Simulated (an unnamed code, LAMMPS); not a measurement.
**Amorphous Si0.7Ge0.3 (120 atoms): cost and accuracy of settings**

One fixed geometry of amorphous Si0.7Ge0.3 (120 atoms) is solved on a ladder of settings. A setting counts as converged where the r.m.s. difference of forces stays under 1 % of the r.m.s. force.

Program: the unnamed code. Level of theory: Kohn-Sham DFT, PBE, PAW (set soft_2), plane waves. Results are calculated unless marked as measured.

Most raw output is cut from this account.

## Step 1: Set-up

The cell holds 120 atoms: 84 Si and 36 Ge. Its edges and angles: a = 13.770 Å, b = 13.770 Å, c = 13.770 Å, α = 90.0°, β = 90.0°, γ = 90.0°. 120 atoms (84 Si, 36 Ge) placed at random at 3.16 g/cm³, melted at 3500 K for 10 ps at fixed volume with the Tersoff potential (Tersoff, Phys. Rev. B 39, 5566 (1989)). Quenched from 3500 K to 700 K at 10 K/ps and fixed volume, held 5 ps, then minimised at fixed cell.

Limits known from the start: The quench rate of 10 K/ps is orders of magnitude faster than experiment, which tends to freeze in extra defects. The network of bonds at the start is that of the classical potential that made the cell, and needn't be the one that DFT or experiment would give. Only the Γ point is sampled, in a cell whose shortest periodic width is 14 Å.

## Step 2: The classical run that made the cell

A classical potential makes the cell.

This step: classical MD, Tersoff potential (Tersoff, Phys. Rev. B 39, 5566 (1989)) (LAMMPS 22 Jul 2025 - Update 4).

Contents of in.lmp:

```
# melt-quench of Si84Ge36
units metal
atom_style atomic
boundary p p p
region box block 0 13.7704 0 13.7704 0 13.7704
create_box 2 box
mass 1 28.0850   # Si
mass 2 72.6300   # Ge
create_atoms 1 random 84 413304 NULL overlap 2.01 maxtry 2000
create_atoms 2 random 36 413311 NULL overlap 2.01 maxtry 2000
pair_style tersoff
pair_coeff * * SiCGe.tersoff Si(D) Ge
neigh_modify delay 0 every 1 check yes
thermo_style custom step time temp pe press density
thermo_modify norm yes
timestep 0.001
thermo 100
min_style cg
minimize 1e-4 1e-4 200 2000
reset_timestep 0
velocity all create 3500 413305 mom yes dist gaussian
fix lim all nve/limit 0.05
fix lan all langevin 3500 3500 0.1 413306 zero yes
thermo 500
run 1000 post no
unfix lim
unfix lan
thermo 1666
fix md all nvt temp 3500 3500 0.1
run 10000 post no
unfix md
thermo 28000
fix md all nvt temp 3500 700 0.1
run 280000 post no
unfix md
thermo 2500
fix md all nvt temp 700 700 0.1
run 5000 post no
unfix md
thermo 100
min_style cg
minimize 0 1e-3 2000 20000
write_dump all custom glass.dump id type xs ys zs modify sort id
```

Run with:

```console
lmp -in in.lmp -log none -nocite
```

## Step 3: Plane-wave single point

The first run fixes the reference, at a cutoff of 420 eV.

Contents of input.yaml:

```yaml
crystal:
  lattice:
    - [13.7704, 0.0, 0.0]
    - [0.0, 13.7704, 0.0]
    - [0.0, 0.0, 13.7704]
  atoms:
    - { symbol: Si, position: [0.67576, 0.75986, 0.59101] }
    - { symbol: Si, position: [0.89891, 0.45568, 0.98957] }
    - { symbol: Si, position: [0.93853, 0.36116, 0.64762] }
    - { symbol: Si, position: [0.89165, 0.42953, 0.16419] }
    - { symbol: Si, position: [0.91131, 0.66103, 0.72598] }
    - { symbol: Si, position: [0.89242, 0.97637, 0.49783] }
    - { symbol: Si, position: [0.11113, 0.8167, 0.56214] }
    - { symbol: Si, position: [0.33663, 0.99012, 0.64322] }
    - { symbol: Si, position: [0.81891, 0.88286, 0.90369] }
    - { symbol: Si, position: [0.32969, 0.92294, 0.17006] }
    - { symbol: Si, position: [0.70796, 0.75038, 0.40929] }
    - { symbol: Si, position: [0.48698, 0.60474, 0.50151] }
    - { symbol: Si, position: [0.64286, 0.39713, 0.15041] }
    - { symbol: Si, position: [0.46674, 0.68764, 0.23697] }
    - { symbol: Si, position: [0.23796, 0.30405, 0.15488] }
    - { symbol: Si, position: [0.0899, 0.9269, 0.88137] }
    - { symbol: Si, position: [0.44512, 0.41405, 0.95217] }
    - { symbol: Si, position: [0.75101, 0.92253, 0.40814] }
    - { symbol: Si, position: [0.74882, 0.48944, 0.2454] }
    - { symbol: Si, position: [0.62447, 0.8916, 0.13603] }
    - { symbol: Si, position: [0.16365, 0.45559, 0.14714] }
    - { symbol: Si, position: [0.86388, 0.5252, 0.4668] }
    - { symbol: Si, position: [0.25293, 0.07427, 0.37358] }
    - { symbol: Si, position: [0.87723, 0.69049, 0.42007] }
    - { symbol: Si, position: [0.48788, 0.95391, 0.23059] }
    - { symbol: Si, position: [0.10549, 0.66086, 0.98015] }
    - { symbol: Si, position: [0.92174, 0.04885, 0.66098] }
    - { symbol: Si, position: [0.14674, 0.25338, 0.53451] }
    - { symbol: Si, position: [0.13176, 0.09132, 0.4886] }
    - { symbol: Si, position: [0.28804, 0.04811, 0.05819] }
    - { symbol: Si, position: [0.07977, 0.80599, 0.21171] }
    - { symbol: Si, position: [0.9093, 0.22459, 0.38101] }
    - { symbol: Si, position: [0.18835, 0.7102, 0.12176] }
    - { symbol: Si, position: [0.99689, 0.3207, 0.49116] }
    - { symbol: Si, position: [0.55445, 0.8428, 0.83472] }
    - { symbol: Si, position: [0.3293, 0.53454, 0.9103] }
    - { symbol: Si, position: [0.00943, 0.14665, 0.14058] }
    - { symbol: Si, position: [0.98635, 0.07442, 0.4007] }
    - { symbol: Si, position: [0.58951, 0.4605, 0.50962] }
    - { symbol: Si, position: [0.88864, 0.7181, 0.1552] }
    - { symbol: Si, position: [0.93072, 0.13191, 0.98276] }
    - { symbol: Si, position: [0.36658, 0.37093, 0.69213] }
    - { symbol: Si, position: [0.52512, 0.73838, 0.39349] }
    - { symbol: Si, position: [0.62123, 0.98639, 0.50148] }
    - { symbol: Si, position: [0.3316, 0.5382, 0.73481] }
    - { symbol: Si, position: [0.40388, 0.53118, 0.26831] }
    - { symbol: Si, position: [0.64109, 0.15917, 0.51585] }
    - { symbol: Si, position: [0.61134, 0.6395, 0.70011] }
    - { symbol: Si, position: [0.47124, 0.15369, 0.87745] }
    - { symbol: Si, position: [0.33492, 0.07725, 0.79686] }
    - { symbol: Si, position: [0.94646, 0.81596, 0.51728] }
    - { symbol: Si, position: [0.94944, 0.95728, 0.98288] }
    - { symbol: Si, position: [0.48312, 0.20535, 0.47755] }
    - { symbol: Si, position: [0.24581, 0.5813, 0.2232] }
    - { symbol: Si, position: [0.16893, 0.97206, 0.60615] }
    - { symbol: Si, position: [0.4121, 0.83024, 0.66728] }
    - { symbol: Si, position: [0.36318, 0.50641, 0.43289] }
    - { symbol: Si, position: [0.69643, 0.13551, 0.2408] }
    - { symbol: Si, position: [0.07865, 0.22421, 0.9338] }
    - { symbol: Si, position: [0.02009, 0.46827, 0.4144] }
    - { symbol: Si, position: [0.7459, 0.25504, 0.13312] }
    - { symbol: Si, position: [0.48468, 0.38813, 0.21546] }
    - { symbol: Si, position: [0.02439, 0.49456, 0.24274] }
    - { symbol: Si, position: [0.7671, 0.20289, 0.97044] }
    - { symbol: Si, position: [0.81876, 0.94206, 0.74389] }
    - { symbol: Si, position: [0.17028, 0.50223, 0.97985] }
    - { symbol: Si, position: [0.39314, 0.3218, 0.08515] }
    - { symbol: Si, position: [0.35346, 0.75769, 0.11983] }
    - { symbol: Si, position: [0.64817, 0.3442, 0.76278] }
    - { symbol: Si, position: [0.03214, 0.01475, 0.24868] }
    - { symbol: Si, position: [0.83138, 0.71212, 0.87387] }
    - { symbol: Si, position: [0.58171, 0.89806, 0.65791] }
    - { symbol: Si, position: [0.49099, 0.92787, 0.40166] }
    - { symbol: Si, position: [0.65732, 0.70018, 0.85271] }
    - { symbol: Si, position: [0.16642, 0.17455, 0.0755] }
    - { symbol: Si, position: [0.4427, 0.65189, 0.66244] }
    - { symbol: Si, position: [0.90458, 0.26356, 0.21048] }
    - { symbol: Si, position: [0.60582, 0.46229, 0.99678] }
    [... 36 atom lines left out ...]
    - { symbol: Ge, position: [0.19526, 0.9256, 0.28879] }
    - { symbol: Ge, position: [0.65395, 0.92484, 0.96138] }
    - { symbol: Ge, position: [0.74326, 0.66448, 0.242] }
    - { symbol: Ge, position: [0.57538, 0.63558, 0.98924] }
    - { symbol: Ge, position: [0.84902, 0.51274, 0.63977] }
    - { symbol: Ge, position: [0.08801, 0.70175, 0.69892] }
kpoints:
  mp_grid: { grid: [1, 1, 1] }
hamiltonian:
  xc: pbe
scf:
  occupations: { method: gaussian, width: 0.025 }
output:
  forces: true
  stress: true
  populations: intrinsic
  dos:
    method: { smearing: { sigma: 0.1 } }
    de: 0.1
    projected: { site_lists: { Ge: [Ge], Si: [Si] } }
  eigenvalues: true
  write_density: true
  write_potential: true
  volumetric_format: npy
```

Run with:

```console
dft run input.yaml --threads 4 --pin off --max-ram 8192MiB --backend cpu --events-out ev --progress --plain --runs-dir out
```

Elapsed: 74 s, on 4 threads of Arm Neoverse V1, shared host; peak memory 3.8 GiB; 4.8 min of CPU time.

Read from the output:

| Property | Result |
| --- | --- |
| free energy | -207998.6534 eV |
| free energy per atom | -1733.3221 eV/atom |
| SCF cycles | 12 |
| pressure | -0.4287 GPa |
| r.m.s. force component | 0.2106 eV/Å |
| longest force | 0.8168 eV/Å |
| Fermi energy | 6.662 eV |
| levels partly filled by over 2 per cent | 2 |

The r.m.s. force component of 0.21 eV/Å and the pressure of -0.43 GPa set the scale for the differences below.

## Step 4: Functional r2SCAN (500 eV)

The meta-GGA r2SCAN uses the kinetic energy density as well as the density and its gradient. Besides, the cutoff goes from 420 to 500 eV.

This step: Kohn-Sham DFT, r2SCAN, PAW (set soft_2), plane waves (unnamed code).

input.yaml, the sections that differ from step 3:

```yaml
hamiltonian:
  xc: r2scan
output:
  forces: true
  stress: true
  populations: true
  dos:
    method: { smearing: { sigma: 0.15 } }
    de: 0.1
    projected: { site_lists: { Ge: [Ge], Si: [Si] } }
  eigenvalues: true
# crystal, kpoints, scf: as in step 3
```

Elapsed: 3.5 min, on 4 threads; peak memory 7.6 GiB.

The program notes that it cut back its work space to fit the memory limit.

Forces differ from the reference by 74 meV/Å r.m.s., 35 % of their size; the pressure by -1.7 GPa. It took 3.5 min and 12 cycles; the reference's time can't be set against it, since the two runs asked for unlike analyses.

## Step 5: RPW86 exchange with PBE correlation+rVV10

The model changes to rPW86 exchange with PBE correlation+rVV10: the semilocal functional is swapped along with the treatment of dispersion, so the differences belong to both.

This step: Kohn-Sham DFT, rPW86 exchange with PBE correlation+rVV10, PAW (set soft_2), plane waves (unnamed code).

input.yaml, the sections that differ from step 4:

```yaml
hamiltonian:
  xc: { exchange: rpw86, correlation: pbe }
  dispersion: rvv10
output:
  forces: true
  stress: true
  populations: intrinsic
  dos:
    method: { smearing: { sigma: 0.1 } }
    de: 0.1
    projected: { site_lists: { Ge: [Ge], Si: [Si] } }
  eigenvalues: true
# crystal, kpoints, scf: as in step 4
```

It took 99 s on 4 threads; peak memory 4.5 GiB.

Keys that differ from the reference: hamiltonian.dispersion = "rvv10", hamiltonian.xc removed, hamiltonian.xc.correlation = "pbe" and hamiltonian.xc.exchange = "rpw86".

Forces differ from the reference by 45 meV/Å r.m.s., 21 % of their size; the pressure by +1.2 GPa.

## Step 6: Support functions medium

With localised support functions most steps grow linearly with size, though the diagonalisation grows faster unless the density matrix is cut; this run measures error and cost at this size.

This step: Kohn-Sham DFT, PBE, PAW (set soft_2), localised support functions (medium) (unnamed code).

input.yaml, the sections that differ from step 5:

```yaml
hamiltonian:
  xc: pbe
scf:
  occupations: { method: gaussian, width: 0.025 }
  eigensolver: { kind: { support_functions: { accuracy: medium } } }
  max_iter: 150
output:
  forces: true
  stress: true
  populations: true
  dos:
    method: { smearing: { sigma: 0.08 } }
    de: 0.1
    projected: { site_lists: { Ge: [Ge], Si: [Si] } }
  eigenvalues: true
# crystal, kpoints: as in step 5
```

Wall time 4.5 min (4 threads); peak memory 4.8 GiB; 18 min of CPU time.

The program notes that the band table was not solved further than the SCF left it and it switched symmetry off.

Keys that differ from the reference: support_functions.accuracy = "medium" and scf.max_iter = 150.

Forces differ from the reference by 0.31 meV/Å r.m.s., 0.15 % of their size, well within a tolerance of 1 %; the energy by -0.60 meV/atom. It took 4.5 min and 15 cycles; the reference's time can't be set against it, since the two runs asked for unlike analyses. The two runs also began from different starting densities, which bears on cycles and time.

## Step 7: Functional LDA

LDA has no gradient correction and tends to overbind.

This step: Kohn-Sham DFT, LDA, PAW (set soft_2), plane waves (unnamed code).

input.yaml, the sections that differ from step 6:

```yaml
hamiltonian:
  xc: lda
scf:
  occupations: { method: gaussian, width: 0.025 }
output:
  forces: true
  stress: true
  populations: true
  dos:
    method: { smearing: { sigma: 0.1 } }
    de: 0.1
    projected: { site_lists: { Ge: [Ge], Si: [Si] } }
  eigenvalues: true
# crystal, kpoints: as in step 6
```

Elapsed: 68 s, on 4 threads; peak memory 3.5 GiB.

Forces differ from the reference by 51 meV/Å r.m.s., 24 % of their size; the pressure by -3.6 GPa.

## Step 8: All settings compared

Each row is set against the plane-wave reference (Kohn-Sham DFT, PBE, PAW (set soft_2), plane waves; r.m.s. force component 0.211 eV/Å). Energies are set beside the reference only for runs with its functional, potentials and electron count. Times are for 4 threads of Arm Neoverse V1, shared host. The reference's time includes grids, which some other runs skip.

| run | Δ force, r.m.s. (meV/Å) | share of r.m.s. force (%) | Δ energy (meV/atom) | Δ pressure (GPa) | cycles | time | host memory (GiB) |
| --- | --- | --- | --- | --- | --- | --- | --- |
| reference | - | - | - | - | 12 | 74 s | 3.8 |
| functional r2SCAN (500 eV) | 73.6 | 34.9 | - | -1.71 | 12 | 3.5 min | 7.6 |
| rPW86 exchange with PBE correlation+rVV10 | 44.9 | 21.3 | - | 1.17 | 12 | 99 s | 4.5 |
| support functions medium | 0.312 | 0.148 | -0.601 | 0.0028 | 15 | 4.5 min | 4.8 |
| functional LDA | 51.1 | 24.2 | - | -3.58 | 12 | 68 s | 3.5 |

## Step 9: What the reference run shows

With the settings judged, the reference run is read for its physics.

Neighbours are counted within 2.83 Å (Si-Si), 2.93 Å (Si-Ge), 2.98 Å (Ge-Ge).

Length of the force by element and coordination:

| element | coordination | atoms | mean length of the force (eV/Å) | spread | least | most |
| --- | --- | --- | --- | --- | --- | --- |
| Ge | all | 36 | 0.309 | 0.137 | 0.0988 | 0.618 |
| Ge | 3 | 1 | 0.426 | 0 | 0.426 | 0.426 |
| Ge | 4 | 29 | 0.305 | 0.141 | 0.0988 | 0.618 |
| Ge | 5 | 6 | 0.309 | 0.117 | 0.165 | 0.511 |
| Si | all | 84 | 0.338 | 0.164 | 0.0915 | 0.817 |
| Si | 4 | 77 | 0.330 | 0.159 | 0.0915 | 0.817 |
| Si | 5 | 7 | 0.429 | 0.188 | 0.137 | 0.664 |

Intrinsic-atomic-orbital charges by element and coordination:

| element | coordination | atoms | mean charge (e) | spread | least | most |
| --- | --- | --- | --- | --- | --- | --- |
| Ge | all | 36 | -0.0531 | 0.0293 | -0.154 | 6.0e-4 |
| Ge | 3 | 1 | -0.154 | 0 | -0.154 | -0.154 |
| Ge | 4 | 29 | -0.0489 | 0.0196 | -0.0803 | 6.0e-4 |
| Ge | 5 | 6 | -0.0561 | 0.0386 | -0.105 | 1.0e-4 |
| Si | all | 84 | 0.0227 | 0.0244 | -0.0311 | 0.104 |
| Si | 4 | 77 | 0.0219 | 0.0231 | -0.0311 | 0.104 |
| Si | 5 | 7 | 0.0323 | 0.0345 | -0.0216 | 0.0903 |

Density of states as counts of states in windows of 0.5 eV (from the Fermi level), total and the larger projections:

| from (eV) | to (eV) | total | Si p | Ge p | Si s | Ge s |
| --- | --- | --- | --- | --- | --- | --- |
| -10 | -9.5 | 17.6 | 3.8 | 1.6 | 7.6 | 4.6 |
| -9.5 | -9 | 21.1 | 4.8 | 2.0 | 9.4 | 4.7 |
| -9 | -8.5 | 20.4 | 5.3 | 2.1 | 9.0 | 3.9 |
| -8.5 | -8 | 14.8 | 4.1 | 1.7 | 6.4 | 2.5 |
| -8 | -7.5 | 14.5 | 4.3 | 1.8 | 6.0 | 2.4 |
| -7.5 | -7 | 11.4 | 3.6 | 1.5 | 4.6 | 1.6 |
| -7 | -6.5 | 16.5 | 5.9 | 2.2 | 5.8 | 2.4 |
| -6.5 | -6 | 16.9 | 6.3 | 2.6 | 5.6 | 2.3 |
| -6 | -5.5 | 14.7 | 6.3 | 2.3 | 4.6 | 1.4 |
| -5.5 | -5 | 17.9 | 8.2 | 3.0 | 4.8 | 1.7 |
| -5 | -4.5 | 14.9 | 7.7 | 3.0 | 3.1 | 0.9 |
| -4.5 | -4 | 20.4 | 12.6 | 5.1 | 1.9 | 0.6 |
| -4 | -3.5 | 29.9 | 19.4 | 7.6 | 1.9 | 0.7 |
| -3.5 | -3 | 34.6 | 22.6 | 9.1 | 1.9 | 0.7 |
| -3 | -2.5 | 35.5 | 23.4 | 9.5 | 1.6 | 0.6 |
| -2.5 | -2 | 36.4 | 23.6 | 10.3 | 1.5 | 0.6 |
| -2 | -1.5 | 33.5 | 21.4 | 9.7 | 1.3 | 0.5 |
| -1.5 | -1 | 23.8 | 15.2 | 6.9 | 0.9 | 0.4 |
| -1 | -0.5 | 17.2 | 10.4 | 5.3 | 0.8 | 0.4 |
| -0.5 | 0 | 12.3 | 6.3 | 3.6 | 1.3 | 0.7 |
| 0 | 0.5 | 13.8 | 6.7 | 3.2 | 2.0 | 1.1 |
| 0.5 | 1 | 17.6 | 8.2 | 3.1 | 3.1 | 1.7 |
| 1 | 1.5 | 27.9 | 13.1 | 5.0 | 4.9 | 2.1 |
| 1.5 | 2 | 33.1 | 15.6 | 6.2 | 5.3 | 2.1 |
| 2 | 2.5 | 34.2 | 16.2 | 6.5 | 4.7 | 2.0 |
| 2.5 | 3 | 40.4 | 18.9 | 7.9 | 5.1 | 2.0 |

Between -26 and -10 eV lie 416 more states.

The levels nearest the highest filled one (over half full), pooled over k-points and spins:

| level less the highest filled one (eV) | occupation |
| --- | --- |
| -0.450 | 2 |
| -0.324 | 2 |
| -0.234 | 2 |
| -0.101 | 2 |
| -0.0303 | 2.00 |
| 0 | 1.75 |
| 0.0418 | 0.228 |
| 0.0608 | 0.023 |
| 0.207 | 0 |
| 0.279 | 0 |
| 0.364 | 0 |
| 0.402 | 0 |

Valence density in the bc plane at fractional x = 0.164, with atoms of Si and Ge within 0.2 Å of it. It is the smooth field of the valence electrons, not physical close to the nuclei.

Ten steps, logarithmic in the rise over the least value, from '0' (0 e/Å³) to '9' (29 e/Å³), each cell a mean:
```
000000111100000011100121111110000000000
000000011100000011111111111111110001111
000001111100000000000000001135642111111
000013432100000000000000000159962111111
000126983110000000000000000124531000000
011124652111111110000000000111110000000
111111111123321111112321111111000000001
111000001135421111126984211111000000111
111000000122211000125873110000000011111
111000001122110000012221000001111112110
221111111111100000122210000001111111111
111111221111110001267521000001122110001
111111111111110001379631100001121100000
011211100000000001123221222111111100000
011110000000000000000112686321111110000
100000000000000000000013797311011112211
100000000000000000000011232100001125642
100000000000000000000011110000001124542
000000000000000011111111110011111111111
000000000011111111111111111111111000000
000001111111111110011100111111110000000
000011111111001111111000111111100000000
000111111110000011221100112211000000000
000001111100000001111111111110000000000
```
Columns run along b (13.8 Å), rows up along c (13.8 Å). Atoms in or near the plane, at fractional coordinates: Si at (0.46, 0.15), Si at (0.97, 0.61), Si at (0.50, 0.98), Si at (0.17, 0.08), Ge at (0.16, 0.80), Ge at (0.55, 0.66), Ge at (0.77, 0.85), Ge at (0.65, 0.36), Ge at (0.52, 0.49).

(Part 1 of 2 ends here.)

[Logs are printed without paths, hosts, clocks, repeated set-up lines and the standing remarks that a program may print on its own settings, such as how far it seeks lower states.]

[Hosts, paths, dates, database ids (printed as entryN), source tags and the programs' standing remarks are cut or masked in the printed files.]
